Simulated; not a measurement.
# The valence band of GaCo as photoemission sees it, part 3 of 4

Aim: the valence spectrum of GaCo from He I to hard X-rays, and which orbitals make each feature.

DFT, PBEsol, plane-wave PAW, default files, scalar-relativistic (the session's first sound run).

So far. Step 2 (Self-consistent run, DOS and bands): At this lattice the functional leaves a pressure of -7.3 GPa, which narrows the bands against the functional's own equilibrium. The starting moments died away, so the state found is non-magnetic. At the Fermi level the DOS is 0.99 states/eV a cell, and on the broadened curves Co 3d holds 82 % of the total there. Step 3 (With spin–orbit coupling): No moment survives the cycle: this start ends non-magnetic.

## Step 5: Without spin

This step: DFT, PBEsol, plane-wave PAW, default files, scalar-relativistic.

Switching spin off shows what the exchange splitting does.

input.yaml

```yaml
crystal:
  lattice:
    - [2.878, 0.0, 0.0]
    - [0.0, 2.878, 0.0]
    - [0.0, 0.0, 2.878]
  atoms:
    - { symbol: Ga, position: [0.5, 0.5, 0.5] }
    - { symbol: Co, position: [0.0, 0.0, 0.0] }
kpoints:
  mp_grid: { grid: [14, 14, 14] }
  band_path:
    path:
      - [[0.0, 0.0, 0.0], [0.0, 0.5, 0.0], [0.5, 0.5, 0.0], [0.0, 0.0, 0.0], [0.5, 0.5, 0.5], [0.0, 0.5, 0.0]]
      - [[0.5, 0.5, 0.5], [0.5, 0.5, 0.0]]
    npoints: 15
scf:
  occupations: { method: fermi_dirac, width: 0.05 }
  n_extra_bands: 8
hamiltonian:
  xc: pbesol
  pseudopotentials: { kind: paw }
output:
  forces: true
  stress: true
  dos:
    projected: true
    de: 0.05
    e_range: [-30, 12]
    nscf_kmesh: { grid: [22, 22, 22] }
  fatbands: true
```

Command:

```sh
$ dft run input.yaml --threads 2 --pin off --max-ram 4096MiB --backend cpu --events-out ev --progress --plain --runs-dir out
```

Numbers of over 12 decimals in the logs are rounded to 6 here.

Output:

```text
[...]
Crystal: 2 atoms, lattice volume = 23.838 Å³
Basis set: ecut = 420 eV, 461 PW (Γ), exchange–correlation on 40×40×40 points (8 copies of the dense FFT grid, shifted against one another)
Bands: 23, of which v1, the nominal top of the filled ones, is band 15 counted from 1 (14 counted from 0)
Symmetry: 48 space group operations
[...]
k-points: 120 of 2744
[...]
SCF iter   1: F=—  HF=-8836.850823 eV  |F-HF|=—  |Δ(HF+E_count)|=         —  Δρ=2.35e-2  dr2=8.12e-2  ethr=1.77e-3  ⟨swp⟩=5.8  Hψ=12668  notcnv=0  defer=16
[...]
SCF iter   6: F=-8836.840545 eV  HF=-8836.840545 eV  |F-HF|=3.79e-8  |Δ(HF+E_count)|=   1.18e-6  Δρ=1.47e-5  dr2=2.37e-8  ethr=3.33e-10  ⟨swp⟩=8.6  Hψ=14851  notcnv=0
SCF 1 converged in 6 iterations: F = -8836.840545 eV  dr2 = 2.37e-8
[...]
SCF converged after 6 iterations
Free energy (F): -8836.840545 eV
[...]
Internal energy: -8836.829255 eV  (E = F + TS)
E sigma→0 (E₀):  -8836.834900 eV
Entropy (-TS):   -0.011290 eV (-5.645 meV/atom)
Fermi energy:    16.745607 eV
[...]
--- Stress (GPa, compression-positive) ---
       -7.279726       0.000000      -0.000000
       -0.000000      -7.279726       0.000000
        0.000000       0.000000      -7.279726
  P = ⅓ Tr σ = -7.2797 GPa (-72.797 kbar)
--- Band table (eV; the first three rows and the last of 120) ---
  k-point 0: bands = [... 11 lower, 14.1669, 16.0235, 16.0235, 16.0235, 21.8807, 21.8807, 21.8807, 27.7326, ... 4 higher]
  k-point 1: bands = [... 11 lower, 14.1776, 15.9568, 15.9568, 16.0238, 21.1398, 22.0532, 22.0532, 27.7493, ... 4 higher]
  k-point 2: bands = [... 11 lower, 14.2078, 15.7825, 15.7825, 16.0246, 19.6730, 22.5447, 22.5447, 27.7991, ... 4 higher]
  k-point 119: bands = [... 11 lower, 12.6293, 16.5292, 16.5292, 17.3562, 20.5341, 20.5341, 20.5341, 21.5393, ... 4 higher]
```

The job ended after 5.5 s (2 threads of Arm Neoverse V2, shared host; peak memory 0.35 GiB; 10 s of CPU time).

Numbers from this step:

| Item | Value |
| --- | --- |
| free energy | -8836.8405 eV |
| energy at zero smearing | -8836.8349 eV |
| smearing term TS | 0.01129 eV |
| Fermi energy | 16.75 eV |
| pressure | -7.280 GPa |
| DOS at the Fermi level | 0.9867 states/eV/cell |

Electronic bands along the path, in eV, zero at the Fermi level; # counts the bands kept:

```csv
point,#3,#4,#5,#6,#7,#8,#9,#10
Γ,-2.57,-0.72,-0.72,-0.72,5.14,5.14,5.14,10.99
0.47 of the way,-2.48,-1.25,-1.25,-0.71,1.25,6.80,6.80,11.17
X,-2.35,-1.75,-1.75,-0.71,0.10,10.60,10.60,11.52
0.47 of the way,-2.09,-2.09,-1.51,-0.94,0.05,5.13,6.88,10.92
M,-3.17,-2.50,-1.21,-1.21,-0.25,2.28,3.12,11.48
0.47 of the way,-2.80,-1.79,-1.30,-1.00,1.22,2.84,8.77,10.05
Γ,-2.57,-0.72,-0.72,-0.72,5.14,5.14,5.14,10.99
0.47 of the way,-2.70,-1.68,-1.43,-1.43,3.07,3.07,3.73,12.49
R,-4.11,-0.21,-0.21,0.62,3.79,3.79,3.79,4.80
0.47 of the way,-3.00,-1.49,-1.20,-0.31,0.30,4.35,5.74,6.85
X,-2.35,-1.75,-1.75,-0.71,0.10,10.60,10.60,11.52
jump to R,-4.11,-0.21,-0.21,0.62,3.79,3.79,3.79,4.80
0.47 of the way,-3.81,-1.39,-0.23,0.70,0.70,1.77,3.31,6.75
M,-3.17,-2.50,-1.21,-1.21,-0.25,2.28,3.12,11.48
```

Of the projections kept (Ga s, Ga p, Co s, Co d, not projected), the largest for each band there; the rest of the weight can lie on other orbitals:

```csv
point,#3,#4,#5,#6,#7,#8,#9,#10
Γ,Co d 0.96,Co d 0.99,Co d 0.99,Co d 0.99,Ga p 0.96,Ga p 0.96,Ga p 0.96,not projected 0.97
X,Co d 0.98,Co d 0.94,Co d 0.94,Co d 1.00,Co d 0.88,Ga p 0.91,Ga p 0.91,not projected 1.00
M,Ga p 0.97,Co d 0.80,Co d 0.98,Co d 0.98,Co d 1.00,Co d 0.54,Co s 0.78,Ga p 0.99
Γ,Co d 0.96,Co d 0.99,Co d 0.99,Co d 0.99,Ga p 0.96,Ga p 0.96,Ga p 0.96,not projected 0.97
R,Co d 0.68,Co d 1.00,Co d 1.00,Ga s 0.99,not projected 1.00,not projected 1.00,not projected 1.00,Ga p 0.68
X,Co d 0.98,Co d 0.94,Co d 0.94,Co d 1.00,Co d 0.88,Ga p 0.91,Ga p 0.91,not projected 1.00
```

The electronic bands as a text plot (rows in eV, shown from -8.0 to 4.8 only):

```
    4.5 |           **              **           *
    4.0 | *              *     **    ****      **
    3.5 |            ** *     **      ** *   ***   *      ****
    2.9 |             **    ***         ***** * * *       *   ***
    2.4 |  *           *****               *    **             **
    1.9 |                    *              **   *         * **
    1.3 |   *               *                    *         **
    0.8 |                                    **** *       *
    0.3 |    ********     **                *     ********   *
   -0.3 |            *****                 * *****        *******
   -0.8 |************       **********    ***    ** ****** *   *
   -1.3 |   **     *************    *******        *****    *   *
   -1.9 |     *********  *****         **           ******   **
   -2.4 |************* **     **********             * ***     **
   -2.9 |  **         ********          **          *           *
   -3.5 |              *** *              **      **         ***
   -4.0 |    *        *   *                 ********      ***
   -4.5 |            *                       *  **         *
   -5.1 |     *                             *       *       *
   -5.6 |           *                             *  *       **
   -6.1 |      *   *  ***                  *       *  *        **
   -6.7 |       ***  *   *                *         *  ***
   -7.2 |           *                                *
   -7.7 |       ****      *                           ****
         Γ      X      M          Γ            R        X|R     M
```

The DOS has structure finer than the step of the table below, so its rows give means over 1 eV, whole bins alone (the curve runs from -16.6 to 11.9 eV). Peaks (eV: height): total -14.9: 36.1, -1.1: 6.38; Co 3d -2.6: 2.58, -1.1: 6.07, 0.1: 2.45; Ga 4p -3.8: 0.737, -3.1: 0.576, 0.1: 0.351, 5.4: 0.418; Ga 4s -14.9: 0.0389, -8.0: 0.265, 1.0: 0.120, 2.6: 0.317; Co 4s 0.1: 0.0843, 3.8: 0.152, 7.8: 0.133, 11.7: 0.117.

* holds the states left over by the projection beside any projected weight of its own. DOS against E, zero at the Fermi level; means over each step; values in states/eV/cell:

```
E (eV)   total    Co 3d    Ga 4p    Ga 4s   Co 4s   Co 4p*    Ga 3d
   -16       0        0        0        0       0        0        0
   -15    9.99   0.0239   0.0192   0.0102  0.0165  0.00107     9.91
   -14  0.0142        0   5.3e-6        0       0        0   0.0142
   -13       0        0        0        0       0        0        0
   -12  0.0486   1.9e-5  0.00572   0.0221  0.0205   1.8e-4        0
   -11   0.163   5.4e-4   0.0415   0.0693  0.0501  0.00101   5.1e-4
   -10   0.237  0.00292   0.0793    0.100  0.0507  0.00200  0.00148
    -9   0.312  0.00973    0.111    0.141  0.0449  0.00326  0.00272
    -8   0.438   0.0298    0.136    0.229  0.0320  0.00554  0.00476
    -7   0.435   0.0733    0.132    0.205  0.0163  0.00469  0.00386
    -6   0.443    0.115    0.157    0.138  0.0265  0.00338  0.00309
    -5   0.439    0.116    0.213   0.0623  0.0397  0.00483  0.00306
    -4    1.12    0.492    0.493   0.0594  0.0563   0.0126  0.00597
    -3    1.67     1.09    0.502   0.0310  0.0109   0.0251  0.00912
    -2    2.49     2.26    0.154  0.00420  0.0299   0.0363  0.00705
    -1    3.84     3.58    0.153  0.00660  0.0327   0.0470   0.0141
     0    1.20    0.956    0.173   0.0201  0.0305   0.0190  0.00224
     1   0.738    0.395    0.221   0.0701  0.0223   0.0274  0.00188
     2   0.493    0.161    0.169    0.115  0.0149   0.0325  0.00103
     3   0.812    0.217    0.205    0.253  0.0893   0.0462  0.00182
     4   0.784    0.124    0.269    0.144   0.143    0.102  0.00230
     5   0.749   0.0872    0.360   0.0957   0.113   0.0915  0.00177
     6   0.758   0.0711    0.412   0.0594   0.105    0.108  0.00148
     7   0.745   0.0529    0.396   0.0362   0.122    0.137  0.00123
     8   0.715   0.0366    0.355   0.0230   0.127    0.172   9.3e-4
     9   0.669   0.0245    0.299   0.0153   0.114    0.216   6.2e-4
    10   0.660   0.0176    0.266  0.00913  0.0989    0.267   4.1e-4
    11   0.628   0.0102    0.155  0.00509  0.0860    0.371   3.0e-4
```

Maxima picked by a test of local sharpness, so broad peaks and shoulders can be missing; peaks within 0.45 eV of a curve's cut are left out. Valence peaks, by row:

```
photon energy (eV)  binding energy (eV)  height (% of the maximum within 13 eV)  main shell  its share (%)
              21.2                 3.75                                   26.86       Co 3d          60.45
              21.2                  2.5                                   50.92       Co 3d          87.68
              21.2                  1.1                                     100       Co 3d          96.78
               100                 14.9                                   392.5       Ga 3d          99.71
               100                 3.75                                    17.2       Co 3d             97
               100                  2.5                                    46.3       Co 3d          99.09
               100                  1.1                                     100       Co 3d          99.45
              1487                 14.9                                    1163       Ga 3d          99.78
              1487                  6.3                                   10.85       Ga 4s          49.21
              1487                 3.75                                   25.85       Co 3d          62.19
              1487                  2.5                                   49.36       Co 3d          89.55
              1487                  1.1                                     100       Co 3d          95.81
              2984                 14.9                                    1220       Ga 3d          99.53
              2984                  7.9                                   33.06       Ga 4s          78.95
              2984                  3.8                                   40.56       Co 3d          37.27
              2984                 2.55                                   53.38       Co 3d          76.89
              2984                  1.1                                     100       Co 3d          91.11
              5950                 14.9                                    1121       Ga 3d          98.66
              5950                  7.9                                     100       Ga 4s          86.17
              5950                  3.8                                   74.24       Ga 4p          36.77
              5950                  2.6                                   59.65       Co 3d          54.19
              5950                  1.1                                   94.88       Co 3d          79.51
```

Spectra as before, but with a recipe of its own (widths, and in some runs the light), which changes peak heights and what is resolved: Gaussian 0.2 eV, Lorentzian 0.2 eV plus 0 times the binding energy, unpolarised light, analyser at 90°, Fermi edge at 300 K; some photon energies differ too.

## Step 6: Norm-conserving files

This step: DFT, PBEsol, plane waves, norm-conserving files, scalar-relativistic.

Norm-conserving files need a higher cutoff and test the potentials from another side.

Edit input.yaml of step 5 so:

```diff
@@ -7,3 +7,5 @@
     - { symbol: Ga, position: [0.5, 0.5, 0.5] }
-    - { symbol: Co, position: [0.0, 0.0, 0.0] }
+    - { symbol: Co, position: [0.0, 0.0, 0.0], spin: 2.0 }
+magnetization:
+  spin_polarized: true
 kpoints:
@@ -20,3 +22,3 @@
   xc: pbesol
-  pseudopotentials: { kind: paw }
+  pseudopotentials: { kind: nc }
 output:
```

Output:

```text
[...]
Crystal: 2 atoms, lattice volume = 23.838 Å³
Basis set: ecut = 1306.14654 eV, 2517 PW (Γ), exchange–correlation on 72×72×72 points (8 copies of the dense FFT grid, shifted against one another)
Bands: 23, of which v1, the nominal top of the filled ones, is band 15 counted from 1 (14 counted from 0)
Symmetry: 48 space group operations
[...]
k-points: 120 of 2744
[...]
Starting moments: Σ|m| = 2 μB on 1 of 2 sites
[...]
SCF iter   1: F=—  HF=-6237.404039 eV  |F-HF|=—  |Δ(HF+E_count)|=         —  Δρ=1.51e-1 (↑7.35e-2 ↓1.51e-1)  dr2=4.01e0  dr2_m=2.27e0  M=0.661 μB ∫|m|=0.866 μB  β_m=0.30  ethr=3.10e-3  ⟨swp⟩=5.5  Hψ=25825  notcnv=0  defer=1
[...]
SCF iter   2: F=—  HF=-6236.961145 eV  |F-HF|=—  |Δ(HF+E_count)|=   4.43e-1  Δρ=7.63e-2 (↑7.63e-2 ↓7.37e-2)  dr2=5.92e-1  dr2_m=1.08e0  M=0.694 μB ∫|m|=0.901 μB  β_m=0.30  ethr=3.10e-3  ⟨swp⟩=2.3  Hψ=8982  notcnv=0  defer=459
spin-set hold released at iteration 2 (site moments show no strong build): the magnetisation degrees of freedom join the quasi-Newton model from the next iteration; the mixer history was kept
SCF iter   3: F=—  HF=-6236.840757 eV  |F-HF|=—  |Δ(HF+E_count)|=   1.20e-1  Δρ=5.99e-2 (↑5.99e-2 ↓5.32e-2)  dr2=1.24e-1  dr2_m=6.50e-1  M=0.625 μB ∫|m|=0.838 μB  β_m=0.10  ethr=1.97e-3  ⟨swp⟩=2.1  Hψ=7929  notcnv=0  defer=456
[...]
SCF iter  16: F=-6236.938810 eV  HF=-6236.938810 eV  |F-HF|=4.18e-11  |Δ(HF+E_count)|=   1.39e-8  Δρ=5.74e-7 (↑5.03e-7 ↓5.74e-7)  dr2=6.40e-11  dr2_m=2.84e-11  M=0.000 μB ∫|m|=0.000 μB  ethr=2.24e-12  ⟨swp⟩=4.6  Hψ=18816  notcnv=0
[...]
SCF 1 converged in 16 iterations: F = -6236.938810 eV  dr2 = 6.40e-11
[...]
SCF converged after 16 iterations
Magnetization: 0.0001 μB (15.0000 up, 15.0000 down)
Absolute magnetization: 0.0001 μB (∫|ρ↑−ρ↓|)
[...]
Per-site moments (μB) at R_I (Å): [(-3.215934875408889e-6, 1.028124), (8.529049281049156e-5, 1.028124)]
Free energy (F): -6236.938810 eV
[...]
Internal energy: -6236.927486 eV  (E = F + TS)
E sigma→0 (E₀):  -6236.933148 eV
Entropy (-TS):   -0.011324 eV (-5.662 meV/atom)
Fermi energy:    17.870111 eV
[...]
--- Stress (GPa, compression-positive) ---
       -6.954397       0.000000       0.000000
        0.000000      -6.954397       0.000000
        0.000000       0.000000      -6.954397
  P = ⅓ Tr σ = -6.9544 GPa (-69.544 kbar)
--- Band table (eV; the first three rows and the last of 240) ---
  k-point 0 ↑: bands = [... 11 lower, 15.2959, 17.1708, 17.1708, 17.1708, 23.0334, 23.0334, 23.0334, 28.8695, ... 4 higher]
  k-point 1 ↑: bands = [... 11 lower, 15.3067, 17.1043, 17.1043, 17.1712, 22.2882, 23.2056, 23.2056, 28.8864, ... 4 higher]
  k-point 2 ↑: bands = [... 11 lower, 15.3371, 16.9308, 16.9308, 17.1722, 20.8146, 23.6967, 23.6967, 28.9373, ... 4 higher]
  k-point 119 ↓: bands = [... 11 lower, 13.7783, 17.6463, 17.6463, 18.4815, 21.6863, 21.6863, 21.6863, 22.6774, ... 4 higher]
```

Run time: 56 s. Hardware: 2 threads; peak memory 1.1 GiB.

Numbers from this step:

```yaml
free_energy: -6236.9388 eV
energy_at_zero_smearing: -6236.9331 eV
smearing_term_ts: 0.01132 eV
fermi_energy: 17.87 eV
pressure: -6.954 GPa
share_of_occupied_states_in_no_projected_shell: 0.0053 of the occupied states in the window
dos_at_the_fermi_level: 1.008 states/eV/cell
```

Electronic bands along the path, in eV, zero at the Fermi level; # counts the bands kept:

```
          point  up #4  up #5  up #6  up #7  down #4  down #5  down #6  down #7
              Γ  -0.69  -0.69  -0.69   5.17    -0.69    -0.69    -0.69     5.17
0.47 of the way  -1.22  -1.22  -0.69   1.26    -1.22    -1.22    -0.69     1.26
              X  -1.72  -1.72  -0.69   0.10    -1.72    -1.72    -0.69     0.10
0.47 of the way  -2.06  -1.48  -0.92   0.05    -2.06    -1.48    -0.92     0.05
              M  -2.49  -1.19  -1.19  -0.25    -2.49    -1.19    -1.19    -0.25
0.47 of the way  -1.78  -1.27  -0.97   1.22    -1.78    -1.27    -0.97     1.22
              Γ  -0.69  -0.69  -0.69   5.17    -0.69    -0.69    -0.69     5.17
0.47 of the way  -1.66  -1.41  -1.41   3.08    -1.66    -1.41    -1.41     3.08
              R  -0.22  -0.22   0.62   3.82    -0.22    -0.22     0.62     3.82
0.47 of the way  -1.48  -1.19  -0.29   0.30    -1.48    -1.19    -0.29     0.30
              X  -1.72  -1.72  -0.69   0.10    -1.72    -1.72    -0.69     0.10
      jump to R  -0.22  -0.22   0.62   3.82    -0.22    -0.22     0.62     3.82
0.47 of the way  -1.38  -0.23   0.72   0.72    -1.38    -0.23     0.72     0.72
              M  -2.49  -1.19  -1.19  -0.25    -2.49    -1.19    -1.19    -0.25
```

Of the projections kept (Ga s, Ga p, Co s, Co d, not projected), the largest for each band there; the rest of the weight can lie on other orbitals:

```
point      up #4      up #5      up #6               up #7    down #4    down #5    down #6             down #7
    Γ  Co d 1.00  Co d 1.00  Co d 1.00           Ga p 0.96  Co d 1.00  Co d 1.00  Co d 1.00           Ga p 0.96
    X  Co d 0.94  Co d 0.94  Co d 1.00           Co d 0.89  Co d 0.94  Co d 0.94  Co d 1.00           Co d 0.89
    M  Co d 0.79  Co d 0.99  Co d 0.99           Co d 1.00  Co d 0.79  Co d 0.99  Co d 0.99           Co d 1.00
    Γ  Co d 1.00  Co d 1.00  Co d 1.00           Ga p 0.96  Co d 1.00  Co d 1.00  Co d 1.00           Ga p 0.96
    R  Co d 1.00  Co d 1.00  Ga s 1.00  not projected 1.00  Co d 1.00  Co d 1.00  Ga s 1.00  not projected 1.00
    X  Co d 0.94  Co d 0.94  Co d 1.00           Co d 0.89  Co d 0.94  Co d 0.94  Co d 1.00           Co d 0.89
```

Simulated valence spectra by photon energy, shown to 13 eV, since a deeper line would dwarf them at some energies; the 100 % can be that line's tail at the edge; this run's widths, added to any smearing of the DOS itself: Gaussian 0.45 eV, Lorentzian 0.1 eV. Table of intensity by binding energy, zero at the Fermi level; values in % of the maximum within 13 eV:

| binding energy (eV) | 21.2 eV | 150 eV | 600 eV | 1486.7 eV | 5414.7 eV |
| --- | --- | --- | --- | --- | --- |
| -1 | 0.609 | 0.584 | 0.608 | 0.639 | 0.766 |
| 0 | 9.14 | 8.35 | 8.46 | 8.81 | 10.2 |
| 1 | 95.6 | 95.9 | 95.8 | 95.7 | 86.5 |
| 2 | 49.0 | 46.9 | 47.1 | 48.0 | 49.3 |
| 3 | 36.5 | 22.9 | 24.6 | 29.9 | 56.8 |
| 4 | 26.2 | 12.4 | 14.6 | 21.6 | 68.4 |
| 5 | 9.07 | 3.30 | 4.54 | 8.90 | 44.3 |
| 6 | 7.49 | 3.33 | 4.82 | 10.7 | 66.7 |
| 7 | 5.77 | 2.35 | 4.11 | 11.3 | 83.9 |
| 8 | 5.10 | 1.49 | 3.55 | 11.9 | 97.6 |
| 9 | 3.80 | 0.837 | 2.31 | 7.96 | 64.1 |
| 10 | 2.68 | 0.619 | 1.81 | 6.15 | 49.1 |
| 11 | 1.27 | 0.572 | 1.55 | 4.73 | 36.3 |
| 12 | - | 0.663 | 1.38 | 2.54 | 12.6 |

Spectra as before, but with a recipe of its own (widths, and in some runs the light), which changes peak heights and what is resolved: Gaussian 0.45 eV, Lorentzian 0.1 eV plus 0 times the binding energy, linear light, analyser at 30°, Fermi edge at 77 K; some photon energies differ too.

The two runs compared:

```csv
quantity,this run,base run,difference
DOS at the Fermi level (states/eV/cell),1.008,0.9867,0.0213
```

The starting moments have collapsed: the run ends non-magnetic.

(Continued in part 4 of 4.)

[Logs are printed without paths, hosts, clocks, repeated set-up lines and the standing remarks that a program may print on its own settings, such as how far it seeks lower states.]

[Hosts, paths, dates, database ids (printed as entryN), source tags and the programs' standing remarks are cut or masked in the printed files.]

[Maps of the electrostatic potential energy from the program leave out the sawtooth potential of an applied field or a dipole correction, so their vacuum need not be flat; work functions include it.]

[Peak lists hold at most the 14 tallest peaks of each spectrum; further lines can be left out.]
